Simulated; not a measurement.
**MgO (Fm-3m): Si_O, q = 0**

One charge state (0) of a substitutional impurity in MgO (Fm-3m), run in a cell of 54 host atoms with 1 O taken out and 1 Si put in.

Calculated with an electronic-structure code; plane-wave PAW DFT, r2SCAN; relaxation and single points of a defect supercell.

**1. The starting structure**

The cell holds 54 atoms: 27 Mg, 26 O and 1 Si. Cell: a = 8.925 Å, b = 8.925 Å, c = 8.925 Å, α = 60.0°, β = 60.0°, γ = 60.0°. It derives from MgO (space group Fm-3m). Nearest the centre at fractional (0.500, 0.500, 0.500): Si28 at 0.00 Å, Mg51 at 2.10 Å, Mg47 at 2.10 Å, Mg35 at 2.10 Å, Mg45 at 2.10 Å, Mg29 at 2.10 Å, Mg33 at 2.10 Å, O30 at 2.98 Å.

The host's dielectric constants go in as inputs: 3.24 for the electrons alone, 10.37 with the ions, from a response run on this crystal (DFPT, PBEsol) at that run's own cell.

The cell's shortest repeat is 8.9 Å.

The run is spin-polarised, with the moment locked to 2 μB.

**2. Relaxing the atoms, r2SCAN**

Each atom starts 0.05 Å or so off its site in a random direction: a symmetric start keeps its symmetry, and would miss off-centre moves and Jahn–Teller distortions. Forces are taken at one point at (¼, ¼, ¼). The moment is locked at 2 μB to get this spin state; other moments, where tried, are runs of their own.

Contents of q0_M2.relax/input.yaml:

```yaml
crystal:
  lattice:
    - [0.0, 6.31124291, 6.31124291]
    - [6.31124291, 0.0, 6.31124291]
    - [6.31124291, 6.31124291, 0.0]
  atoms:
    - { symbol: Mg, position: [0.0, 0.0, 0.0] }
    - { symbol: O, position: [0.16666667, 0.16666667, 0.16666667] }
    - { symbol: Mg, position: [0.0, 0.0, 0.33333333] }
    - { symbol: O, position: [0.16666667, 0.16666667, 0.5] }
    - { symbol: Mg, position: [0.0, 0.0, 0.66666667] }
    - { symbol: O, position: [0.16666667, 0.16666667, 0.83333333] }
    - { symbol: Mg, position: [0.0, 0.33333333, 0.0] }
    - { symbol: O, position: [0.16666667, 0.5, 0.16666667] }
    - { symbol: Mg, position: [0.0, 0.33333333, 0.33333333] }
    - { symbol: O, position: [0.16666667, 0.5, 0.5] }
    - { symbol: Mg, position: [0.0, 0.33333333, 0.66666667] }
    - { symbol: O, position: [0.16666667, 0.5, 0.83333333] }
    - { symbol: Mg, position: [0.0, 0.66666667, 0.0] }
    - { symbol: O, position: [0.16666667, 0.83333333, 0.16666667] }
    - { symbol: Mg, position: [0.0, 0.66666667, 0.33333333] }
    - { symbol: O, position: [0.16666667, 0.83333333, 0.5] }
    - { symbol: Mg, position: [0.0, 0.66666667, 0.66666667] }
    - { symbol: O, position: [0.16666667, 0.83333333, 0.83333333] }
    - { symbol: Mg, position: [0.33333333, 0.0, 0.0] }
    - { symbol: O, position: [0.5, 0.16666667, 0.16666667] }
    - { symbol: Mg, position: [0.33333333, 0.0, 0.33333333] }
    - { symbol: O, position: [0.5, 0.16666667, 0.5] }
    - { symbol: Mg, position: [0.33333333, 0.0, 0.66666667] }
    - { symbol: O, position: [0.5, 0.16666667, 0.83333333] }
    - { symbol: Mg, position: [0.33333333, 0.33333333, 0.0] }
    - { symbol: O, position: [0.5, 0.5, 0.16666667] }
    - { symbol: Mg, position: [0.33333333, 0.33333333, 0.33333333] }
    - { symbol: Si, position: [0.5, 0.5, 0.5] }
    - { symbol: Mg, position: [0.33333333, 0.33333333, 0.66666667] }
    - { symbol: O, position: [0.5, 0.5, 0.83333333] }
    - { symbol: Mg, position: [0.33333333, 0.66666667, 0.0] }
    - { symbol: O, position: [0.5, 0.83333333, 0.16666667] }
    - { symbol: Mg, position: [0.33333333, 0.66666667, 0.33333333] }
    - { symbol: O, position: [0.5, 0.83333333, 0.5] }
    - { symbol: Mg, position: [0.33333333, 0.66666667, 0.66666667] }
    - { symbol: O, position: [0.5, 0.83333333, 0.83333333] }
    - { symbol: Mg, position: [0.66666667, 0.0, 0.0] }
    - { symbol: O, position: [0.83333333, 0.16666667, 0.16666667] }
    - { symbol: Mg, position: [0.66666667, 0.0, 0.33333333] }
    - { symbol: O, position: [0.83333333, 0.16666667, 0.5] }
    - { symbol: Mg, position: [0.66666667, 0.0, 0.66666667] }
    - { symbol: O, position: [0.83333333, 0.16666667, 0.83333333] }
    - { symbol: Mg, position: [0.66666667, 0.33333333, 0.0] }
    - { symbol: O, position: [0.83333333, 0.5, 0.16666667] }
    - { symbol: Mg, position: [0.66666667, 0.33333333, 0.33333333] }
    - { symbol: O, position: [0.83333333, 0.5, 0.5] }
    - { symbol: Mg, position: [0.66666667, 0.33333333, 0.66666667] }
    - { symbol: O, position: [0.83333333, 0.5, 0.83333333] }
    - { symbol: Mg, position: [0.66666667, 0.66666667, 0.0] }
    - { symbol: O, position: [0.83333333, 0.83333333, 0.16666667] }
    - { symbol: Mg, position: [0.66666667, 0.66666667, 0.33333333] }
    - { symbol: O, position: [0.83333333, 0.83333333, 0.5] }
    - { symbol: Mg, position: [0.66666667, 0.66666667, 0.66666667] }
    - { symbol: O, position: [0.83333333, 0.83333333, 0.83333333] }
  host:
    repeats: [3, 3, 3]
    atoms:
      - { symbol: Mg, position: [0.0, 0.0, 0.0] }
      - { symbol: O, position: [0.5, 0.5, 0.5] }
basis:
  ecutwfc: 500
  xc_grid: 2
hamiltonian:
  xc: r2scan
  pseudopotentials: { kind: paw, paw: { folder: soft_1 } }
kpoints:
  mp_grid: { grid: [1, 1, 1], shift: [0.25, 0.25, 0.25] }
magnetization:
  spin_polarized: true
  initial_magnetization: 2
  spin_locking: { lock_magnetization: hard }
scf:
  occupations: { method: fixed }
  max_iter: 100
output:
  forces: true
  charged_corrections:
    epsilon: 3.24
    static_epsilon: 10.37
    defect_position: [0.5, 0.5, 0.5]
relax:
  f_tol: 0.02
  max_steps: 80
  random_displacement: { amplitude: 0.05, seed: 732 }
checkpoint:
  write: "../q0_M2.relax.run"
  compress: false
  write_wavefunctions: true
  write_every: 100000
```

On the command line:

```bash
> dft run input.yaml --threads 4 --pin off --max-ram 15073MiB --backend cpu --events-out ev --progress --plain --runs-dir out
```

Numbers of over 12 decimals in the logs are rounded to 6 here.

Output:

```text
[... repeated set-up lines and file paths are left out, and long positions are rounded to six places ...]
Warning: This run holds its total moment fixed (magnetization.spin_locking.lock_magnetization: hard) and mixes its density by anderson or broyden (scf.mixing.algorithm, typed or taken by auto). [...]
Engine: dft, aarch64-unknown-linux-gnu
Pseudopotentials: kind: paw
Pseudopotential: Mg, paw, valence charge 10, recommended cutoff 500 eV (meta_gga), soft_1/Mg.paw
Pseudopotential: O, paw, valence charge 6, recommended cutoff 500 eV (meta_gga), soft_1/O.paw
Pseudopotential: Si, paw, valence charge 4, recommended cutoff 500 eV (meta_gga), soft_1/Si.paw
Functional definition: r2SCAN
  parameter k0 = 0.174
  parameter k1 = 0.065
  parameter a1 = 4.9479
  exchange = r2scan_x(k0 = k0, k1 = k1, a1 = a1)
  correlation = r2scan_c
Crystal: 54 atoms, lattice volume = 502.776 Å³
Basis set: ecut = 500 eV, 12675 PW (Γ), exchange–correlation on 144×144×144 points (8 copies of the dense FFT grid, shifted against one another)
Bands: 270, of which v1, the nominal top of the filled ones, is band 215 counted from 1 (214 counted from 0)
Symmetry: 1 space group operations
k-points: 1
Non-local potential: Mg, projectors of the file, l = 0: 3, l = 1: 2, l = 2: 1
Non-local potential: O, projectors of the file, l = 0: 2, l = 1: 2, l = 2: 1
Non-local potential: Si, projectors of the file, l = 0: 2, l = 1: 2, l = 2: 1
PAW form: soft (Blöchl's): semilocal exchange-correlation on the pseudo side does not see the compensation charge
PAW frozen core: Mg, regenerated for the run's functional (the file was generated under x = pbe(κ = 0.804, μ = 0.219515), c = pbe(β = 0.066725))
PAW frozen core: O, regenerated for the run's functional (the file was generated under x = pbe(κ = 0.804, μ = 0.219515), c = pbe(β = 0.066725))
PAW frozen core: Si, regenerated for the run's functional (the file was generated under x = pbe(κ = 0.804, μ = 0.219515), c = pbe(β = 0.066725))
PAW one-centre angular grid: Mg, 302 points (default); XC on 224 Gauss nodes
PAW one-centre angular grid: O, 302 points (default); XC on 160 Gauss nodes
PAW one-centre angular grid: Si, 302 points (default); XC on 160 Gauss nodes
Initial density: superposition of atomic densities (chi_scale 0.1, normalization cell, long waves kept (reshape's long-wave potential 0.42 eV rms))
Starting moments: Σ|m| = 2 μB on 54 of 54 sites
Initial wavefunctions: pseudopotential atomic-orbital guess
Functional: x = r2scan, c = r2scan; τ floored in thin density (d = 2e-4 eV/Å³)
SCF iter   1: F=—  HF=-67501.999152 eV  |F-HF|=—  |Δ(HF+E_count)|=         —  Δρ=4.71e-2 (↑3.90e-2 ↓4.71e-2)  dr2=4.97e1  dr2_τ=3.76e-1  dr2_m=2.63e-1  M=2.000 μB ∫|m|=2.052 μB  β_m=1.20  ethr=3.10e-3  ⟨swp⟩=6.0  Hψ=1570  notcnv=0  defer=100
preconditioner: auto → Resta (q_TF=auto, 2.658 Å⁻¹)  ε∞=3.2  [insulator: Δε(μ)=0.254 eV  Ē_g=16.467 eV  n_scr=168 (ndim 8)  ℏωp=24.2 eV  f_vac=0.000  ε∞_Penn≈3.2]
spin=Collinear: Resta preconditioning applied to the charge; magnetization (m = ρ↑ − ρ↓) channel mixes plain (no charge-response kernel on spin).
SCF iter   2: F=—  HF=-67502.735718 eV  |F-HF|=—  |Δ(HF+E_count)|=   7.37e-1  Δρ=3.05e-2 (↑2.99e-2 ↓3.05e-2)  dr2=1.35e1  dr2_τ=1.27e-1  dr2_m=5.16e-1  M=2.000 μB ∫|m|=2.426 μB  β_m=1.20  ethr=3.10e-3  ⟨swp⟩=4.0  Hψ=1017  notcnv=0  defer=104  κ⁻¹=1.0e0(r=1)
SCF iter   3: F=—  HF=-67505.153552 eV  |F-HF|=—  |Δ(HF+E_count)|=    2.42e0  Δρ=1.87e-2 (↑1.76e-2 ↓1.87e-2)  dr2=4.55e0  dr2_τ=5.55e-2  dr2_m=1.14e-1  M=2.000 μB ∫|m|=2.392 μB  β_m=1.20  ethr=3.10e-3  ⟨swp⟩=2.5  Hψ=749  notcnv=0  defer=104  κ⁻¹=1.7e-1(r=2)
SCF iter   4: F=—  HF=-67506.877558 eV  |F-HF|=—  |Δ(HF+E_count)|=    1.72e0  Δρ=9.32e-3 (↑9.32e-3 ↓8.98e-3)  dr2=1.19e0  dr2_τ=1.92e-2  dr2_m=8.09e-3  M=2.000 μB ∫|m|=2.336 μB  β_m=1.20  ethr=1.06e-3  ⟨swp⟩=3.0  Hψ=808  notcnv=0  defer=105  κ⁻¹=3.5e-2(r=3)
SCF iter   5: F=—  HF=-67507.667710 eV  |F-HF|=—  |Δ(HF+E_count)|=   7.90e-1  Δρ=3.95e-3 (↑3.73e-3 ↓3.95e-3)  dr2=1.63e-1  dr2_τ=3.42e-3  dr2_m=3.40e-3  M=2.000 μB ∫|m|=2.259 μB  β_m=1.20  ethr=2.77e-4  ⟨swp⟩=3.5  Hψ=919  notcnv=0  defer=106  κ⁻¹=5.5e-3(r=4)
SCF iter   6: F=—  HF=-67507.767031 eV  |F-HF|=—  |Δ(HF+E_count)|=   9.93e-2  Δρ=2.33e-3 (↑1.96e-3 ↓2.33e-3)  dr2=5.61e-2  dr2_τ=7.12e-4  dr2_m=8.57e-4  M=2.000 μB ∫|m|=2.238 μB  β_m=1.20  ethr=3.79e-5  ⟨swp⟩=3.0  Hψ=679  notcnv=0  defer=106  κ⁻¹=7.5e-4(r=5)
SCF iter   7: F=—  HF=-67507.788326 eV  |F-HF|=—  |Δ(HF+E_count)|=   2.13e-2  Δρ=1.37e-3 (↑1.05e-3 ↓1.37e-3)  dr2=2.87e-2  dr2_τ=1.26e-4  dr2_m=3.37e-4  M=2.000 μB ∫|m|=2.235 μB  β_m=1.20  ethr=1.30e-5  ⟨swp⟩=3.5  Hψ=826  notcnv=0  defer=106  κ⁻¹=1.5e-4(r=6)
SCF iter   8: F=—  HF=-67507.793667 eV  |F-HF|=—  |Δ(HF+E_count)|=   5.34e-3  Δρ=1.00e-3 (↑7.20e-4 ↓1.00e-3)  dr2=1.83e-2  dr2_τ=2.76e-5  dr2_m=1.43e-4  M=2.000 μB ∫|m|=2.234 μB  β_m=1.20  ethr=6.67e-6  ⟨swp⟩=3.0  Hψ=693  notcnv=0  defer=106  κ⁻¹=4.6e-5(r=7)
SCF iter   9: F=—  HF=-67507.791752 eV  |F-HF|=—  |Δ(HF+E_count)|=   1.91e-3  Δρ=4.62e-4 (↑4.05e-4 ↓4.62e-4)  dr2=3.93e-3  dr2_τ=2.28e-5  dr2_m=6.51e-5  M=2.000 μB ∫|m|=2.229 μB  β_m=1.20  ethr=4.26e-6  ⟨swp⟩=4.0  Hψ=1011  notcnv=0  defer=106  κ⁻¹=1.2e-5(r=8)
SCF iter  10: F=—  HF=-67507.791284 eV  |F-HF|=—  |Δ(HF+E_count)|=   4.68e-4  Δρ=2.00e-4 (↑1.78e-4 ↓2.00e-4)  dr2=3.24e-4  dr2_τ=6.21e-6  dr2_m=4.36e-5  M=2.000 μB ∫|m|=2.226 μB  β_m=1.20  ethr=9.15e-7  ⟨swp⟩=3.0  Hψ=923  notcnv=0  defer=106  κ⁻¹=2.8e-5(r=8)
SCF iter  11: F=—  HF=-67507.791944 eV  |F-HF|=—  |Δ(HF+E_count)|=   6.60e-4  Δρ=1.77e-4 (↑8.03e-5 ↓1.77e-4)  dr2=2.02e-4  dr2_τ=1.99e-6  dr2_m=2.85e-5  M=2.000 μB ∫|m|=2.227 μB  β_m=1.20  ethr=7.54e-8  ⟨swp⟩=3.0  Hψ=1037  notcnv=0  defer=106  κ⁻¹=3.5e-5(r=8)
SCF iter  12: F=—  HF=-67507.792338 eV  |F-HF|=—  |Δ(HF+E_count)|=   3.95e-4  Δρ=1.23e-4 (↑4.26e-5 ↓1.23e-4)  dr2=1.04e-4  dr2_τ=6.41e-7  dr2_m=1.34e-5  M=2.000 μB ∫|m|=2.227 μB  β_m=1.20  ethr=4.70e-8  ⟨swp⟩=3.0  Hψ=1039  notcnv=0  defer=106  κ⁻¹=1.1e-5(r=8)
SCF iter  13: F=—  HF=-67507.792489 eV  |F-HF|=—  |Δ(HF+E_count)|=   1.51e-4  Δρ=9.14e-5 (↑3.80e-5 ↓9.14e-5)  dr2=6.88e-5  dr2_τ=3.58e-7  dr2_m=6.42e-6  M=2.000 μB ∫|m|=2.228 μB  β_m=1.20  ethr=2.43e-8  ⟨swp⟩=3.0  Hψ=1010  notcnv=0  defer=106  κ⁻¹=3.7e-5(r=8)
SCF iter  14: F=—  HF=-67507.792591 eV  |F-HF|=—  |Δ(HF+E_count)|=   1.02e-4  Δρ=5.78e-5 (↑2.96e-5 ↓5.78e-5)  dr2=3.75e-5  dr2_τ=1.16e-7  dr2_m=1.95e-6  M=2.000 μB ∫|m|=2.228 μB  β_m=1.20  ethr=1.60e-8  ⟨swp⟩=3.0  Hψ=1034  notcnv=0  defer=106  κ⁻¹=4.1e-5(r=8)
[...]
SCF iter   2: F=—  HF=-67512.094227 eV  |F-HF|=—  |Δ(HF+E_count)|=   1.89e-3  Δρ=5.41e-4 (↑4.89e-4 ↓5.41e-4)  dr2=3.08e-3  dr2_τ=4.92e-5  dr2_m=3.62e-5  M=2.000 μB ∫|m|=2.225 μB  β_m=1.20  ethr=1.10e-6  ⟨swp⟩=2.0  Hψ=873  notcnv=0  defer=106  κ⁻¹=1.0e0(r=1)
SCF iter   3: F=—  HF=-67512.095075 eV  |F-HF|=—  |Δ(HF+E_count)|=   8.49e-4  Δρ=3.31e-4 (↑2.74e-4 ↓3.31e-4)  dr2=1.48e-3  dr2_τ=1.31e-5  dr2_m=7.78e-6  M=2.000 μB ∫|m|=2.225 μB  β_m=1.20  ethr=7.17e-7  ⟨swp⟩=2.5  Hψ=847  notcnv=0  defer=106  κ⁻¹=9.5e-2(r=2)
SCF iter   4: F=—  HF=-67512.095309 eV  |F-HF|=—  |Δ(HF+E_count)|=   2.34e-4  Δρ=1.36e-4 (↑1.36e-4 ↓1.14e-4)  dr2=3.75e-4  dr2_τ=7.29e-7  dr2_m=2.41e-6  M=2.000 μB ∫|m|=2.225 μB  β_m=1.20  ethr=3.45e-7  ⟨swp⟩=3.0  Hψ=931  notcnv=0  defer=104  κ⁻¹=1.3e-2(r=3)
SCF iter   5: F=—  HF=-67512.095253 eV  |F-HF|=—  |Δ(HF+E_count)|=   5.59e-5  Δρ=5.51e-5 (↑5.51e-5 ↓2.65e-5)  dr2=1.40e-5  dr2_τ=2.47e-7  dr2_m=3.76e-6  M=2.000 μB ∫|m|=2.225 μB  β_m=1.20  ethr=8.72e-8  ⟨swp⟩=2.0  Hψ=720  notcnv=0  defer=98  κ⁻¹=4.4e-3(r=4)
SCF iter   6: F=—  HF=-67512.095824 eV  |F-HF|=—  |Δ(HF+E_count)|=   5.71e-4  Δρ=2.56e-5 (↑1.57e-5 ↓2.56e-5)  dr2=4.67e-6  dr2_τ=5.82e-8  dr2_m=4.26e-7  M=2.000 μB ∫|m|=2.225 μB  β_m=1.20  ethr=3.25e-9  ⟨swp⟩=3.5  Hψ=1314  notcnv=0  defer=98  κ⁻¹=7.1e-4(r=5)
SCF iter   7: F=—  HF=-67512.095829 eV  |F-HF|=—  |Δ(HF+E_count)|=   4.12e-6  Δρ=1.57e-5 (↑1.08e-5 ↓1.57e-5)  dr2=2.31e-6  dr2_τ=1.47e-8  dr2_m=1.19e-7  M=2.000 μB ∫|m|=2.225 μB  β_m=1.20  ethr=1.09e-9  ⟨swp⟩=3.0  Hψ=899  notcnv=0  defer=98  κ⁻¹=5.4e-5(r=6)
SCF iter   8: F=—  HF=-67512.095830 eV  |F-HF|=—  |Δ(HF+E_count)|=   1.74e-6  Δρ=8.50e-6 (↑5.93e-6 ↓8.50e-6)  dr2=7.07e-7  dr2_τ=5.24e-9  dr2_m=2.35e-8  M=2.000 μB ∫|m|=2.225 μB  β_m=1.20  ethr=5.38e-10  ⟨swp⟩=3.0  Hψ=887  notcnv=0  defer=98  κ⁻¹=2.8e-5(r=7)
SCF iter   9: F=—  HF=-67512.095831 eV  |F-HF|=—  |Δ(HF+E_count)|=   5.11e-7  Δρ=1.72e-6 (↑1.72e-6 ↓1.70e-6)  dr2=2.75e-8  dr2_τ=6.19e-10  dr2_m=1.79e-9  M=2.000 μB ∫|m|=2.225 μB  β_m=1.20  ethr=2.33e-11  ⟨swp⟩=2.5  Hψ=1982  notcnv=0  κ⁻¹=5.5e-6(r=8)
SCF iter  10: F=-67512.095831 eV  HF=-67512.095831 eV  |F-HF|=5.84e-9  |Δ(HF+E_count)|=   1.38e-8  Δρ=1.22e-6 (↑1.06e-6 ↓1.22e-6)  dr2=1.37e-8  dr2_τ=2.32e-10  dr2_m=6.11e-10  M=2.000 μB ∫|m|=2.225 μB  ethr=6.40e-12  ⟨swp⟩=3.0  Hψ=1257  notcnv=0
SCF 7 converged in 10 iterations: F = -67512.095831 eV  dr2 = 1.37e-8
relax step   7: F+E_penalty+E_count = -67512.09583082 eV  Δ(F+E_penalty+E_count) = -4.630e-3 eV  max|allowed force component| = 1.647e-2 eV/Å  Δτ_max = 0.0185 Å  (10 SCF iters, accepted)
NSCF: frozen V_eff on 1 k-points
the band table was solved once a step of the walk had ended and its energy, with any forces and stress, was formed, with the checks that follow a solve (2272 applications of the Hamiltonian). They found nothing against the state; [...]
iter 1 solved again at ethr=3.20e-12 eV; its pass at ethr=3.10e-3 eV (dr2=1.37e-8 eV) is discarded
SCF iter   1: F=—  HF=-67512.095831 eV  |F-HF|=—  |Δ(HF+E_count)|=         —  Δρ=1.22e-6 (↑1.06e-6 ↓1.22e-6)  dr2=1.37e-8  dr2_τ=2.33e-10  dr2_m=6.10e-10  M=2.000 μB ∫|m|=2.225 μB  β_m=1.20  ethr=3.20e-12  ⟨swp⟩=1.0  Hψ=1502  notcnv=0
SCF iter   2: F=-67512.095831 eV  HF=-67512.095831 eV  |F-HF|=2.39e-9  |Δ(HF+E_count)|=   6.94e-9  Δρ=1.01e-6 (↑7.92e-7 ↓1.01e-6)  dr2=1.10e-8  dr2_τ=1.29e-10  dr2_m=2.95e-10  M=2.000 μB ∫|m|=2.225 μB  ethr=3.19e-12  ⟨swp⟩=3.0  Hψ=1132  notcnv=0
SCF 8 converged in 2 iterations: F = -67512.095831 eV  dr2 = 1.10e-8
NSCF: frozen V_eff on 1 k-points
the band table was solved once a step of the walk had ended and its energy, with any forces and stress, was formed, with the checks that follow a solve (1587 applications of the Hamiltonian). They found nothing against the state; [...]
SCF converged after 2 iterations
Stability not checked: this state was not tested for a lower state beside it, because the mixer in use, unlike msr1, does not test its closes by its own steps (another_mixer; see scf.mixing.algorithm and scf.lower_state_search)
Magnetization: 2.0000 μB (216.0000 up, 214.0000 down)
Absolute magnetization: 2.2143 μB (∫|ρ↑−ρ↓|, with the PAW one-centre terms)
Spin contamination: 0.0127 ħ² per cell (⟨S²⟩ above its minimum at these occupations)
Per-site moments (μB) at R_I (Å): [(-1.3677494868212389e-5, 0.849042), (-0.00122762, 0.864130), (0.000177436, 0.854204), [... 51 left out ...]
Free energy (F): -67512.095831 eV
Harris-Foulkes:  -67512.095831 eV  (|F-HF|=2.39e-9)
Internal energy: -67512.095831 eV  (E = F + TS)
E sigma→0 (E₀):  -67512.095831 eV
Fermi energy:    11.015714 (↑ 10.661049, ↓ 11.015714) eV
--- Per-component energies (eV) ---
  E_band       = -8336.873690
  E_kinetic    = 6497.045828
  E_local      = -46028.603171  (includes V_loc(G=0)·N_el)
  E_nonlocal   = 6637.823633
  E_hartree    = 15423.091916
  E_xc         = -2654.105454
  E_vxc        = -3796.724975  (∫ρ·V_xc dr)
  E_paw        = -13019.541354  (= ΣΔE_a)
  E_vpaw       = -2732.734029  (= ΣTr[D̂ρ^β])
  E_aug_tail   = 0.007125  (compensation charges beyond the density's cutoff)
  E_vtau       = 240.127852  (kinetic-family band-sum trace: ∫τ·v_τ [+ j·A + Jᵃ·Aᵃ] dr)
  E_ewald      = -34366.199833
  E_core_change = -1.614520  (= ΣΔE_core)
  E_smearing   = -0.000000  (= −TS)
  E_closure    = -0.000000  (closes the sum)
  Σ components = -67512.095831   (vs F -67512.095831, Δ=0.00e0)
--- Forces (eV/Å), atoms counted from 1 ---
  atom   1  Mg    -0.00056589     0.00349438    -0.00058327
  atom   2  O      0.00431816    -0.00046423     0.00206715
  [... 9 atoms left out ...]
  atom  12  O     -0.00078098     0.00121323    -0.00073440
  [... 15 atoms left out ...]
  atom  28  Si     0.00775521    -0.00568328     0.00112884
  atom  29  Mg    -0.00593913     0.01177128    -0.00290688
  atom  30  O      0.01409743     0.00830999     0.00376416
  [... 1 atom left out ...]
  atom  32  O     -0.00623178    -0.00017880     0.00352125
  atom  33  Mg    -0.00570884    -0.00658826     0.00396639
  [... 1 atom left out ...]
  atom  35  Mg    -0.00051965     0.00424386    -0.00733049
  [... 9 atoms left out ...]
  atom  45  Mg    -0.00418815    -0.01302597     0.00894270
  [... 1 atom left out ...]
  atom  47  Mg    -0.00406700     0.00440241     0.00106186
  [... 3 atoms left out ...]
  atom  51  Mg     0.00263563     0.00733919     0.00008246
  [... 3 atoms left out ...]
  max |Σ_I F_I| component: 3.28e-2 eV/Å
--- Band table (eV) ---
  k-point 0 ↑: bands = ["-67.0687", "-67.0669", "-67.0664", "-67.0656", [... 262 left out ...] "21.4960", "21.4964", "21.5600", "21.5881"]
  k-point 0 ↓: bands = ["-67.0688", "-67.0670", "-67.0665", "-67.0657", [... 262 left out ...] "21.5134", "21.5143", "21.5796", "21.6293"]
--- Relaxed structure (7 steps of the walk, 6 accepted, 0 SCFs on fresh bases) ---
  F+E_penalty+E_count = -67512.09583082 eV   max|allowed force component| = 1.647e-2 eV/Å
  atoms:
    - { symbol: Mg, position: [-0.000388, 0.000299, -0.000756] }
    - { symbol: O, position: [0.165740, 0.166398, 0.165280] }
    [... 9 atoms left out ...]
    - { symbol: O, position: [0.162045, 0.500330, 0.836711] }
    [... 15 atoms left out ...]
    - { symbol: Si, position: [0.499778, 0.500127, 0.499292] }
    - { symbol: Mg, position: [0.316099, 0.317400, 0.675731] }
    - { symbol: O, position: [0.500076, 0.500696, 0.841823] }
    [... 1 atom left out ...]
    - { symbol: O, position: [0.499530, 0.837843, 0.161867] }
    - { symbol: Mg, position: [0.316216, 0.676932, 0.316372] }
    [... 1 atom left out ...]
    - { symbol: Mg, position: [0.323012, 0.683777, 0.682157] }
    [... 9 atoms left out ...]
    - { symbol: Mg, position: [0.676307, 0.316604, 0.316482] }
    [... 1 atom left out ...]
    - { symbol: Mg, position: [0.682826, 0.323704, 0.682555] }
    [... 3 atoms left out ...]
    - { symbol: Mg, position: [0.682755, 0.683576, 0.322560] }
    [... 3 atoms left out ...]
```

It took 3.7 min on 4 threads of Arm Neoverse V1, shared host; peak memory 2.4 GiB.

The steps of the relaxation:

```tsv
step	energy less that of the first step (eV)	largest force component (eV/Å)
1	0.0000	6.6212
2	-3.6418	1.5421
3	-3.9286	0.7277
4	-4.2822	0.1585
5	-4.2986	0.0955
6	-4.2961	0.1608
7	-4.3032	0.0165
```

Relaxation step 6 was tried and not accepted.

The atoms that moved most (Å, from the sites as typed, ahead of the random displacement, the mean shift of all atoms taken out):

```tsv
atom	dx	dy	dz	length
Mg47	0.042	0.209	0.042	0.218
Mg45	-0.209	-0.038	-0.044	0.217
Mg29	-0.041	-0.044	-0.209	0.217
Mg51	0.041	0.041	0.209	0.217
Mg35	0.208	0.040	0.044	0.217
Mg33	-0.040	-0.208	-0.043	0.216
O46	0.005	0.063	0.062	0.089
O22	-0.062	-0.005	-0.062	0.088
```

The largest force component ends at 0.0165 eV/Å, within the tolerance of 0.02 eV/Å. The energy fell by 4.30 eV, counted from the randomly displaced start.

Neighbours of Si28 at the end:

```tsv
atom	distance (Å)
Mg47	2.313
Mg45	2.313
Mg29	2.313
Mg51	2.313
Mg33	2.314
Mg35	2.314
O40	3.011
O24	3.012
O44	3.012
O32	3.013
O12	3.013
O16	3.014
O26	3.061
O30	3.061
O22	3.062
O46	3.063
```

(Continued in part 2 of 2.)

[Logs are printed without paths, hosts, clocks, repeated set-up lines and the standing remarks that a program may print on its own settings, such as how far it seeks lower states.]

[Hosts, paths, dates, database ids (printed as entryN), source tags and the programs' standing remarks are cut or masked in the printed files.]

[A defect's name tells the site on which it was built; relaxed atoms can leave that site.]

[For some hosts the program warned that the k-mesh of the response run may be too coarse for force constants and the static dielectric constant; such warnings are not shown here.]
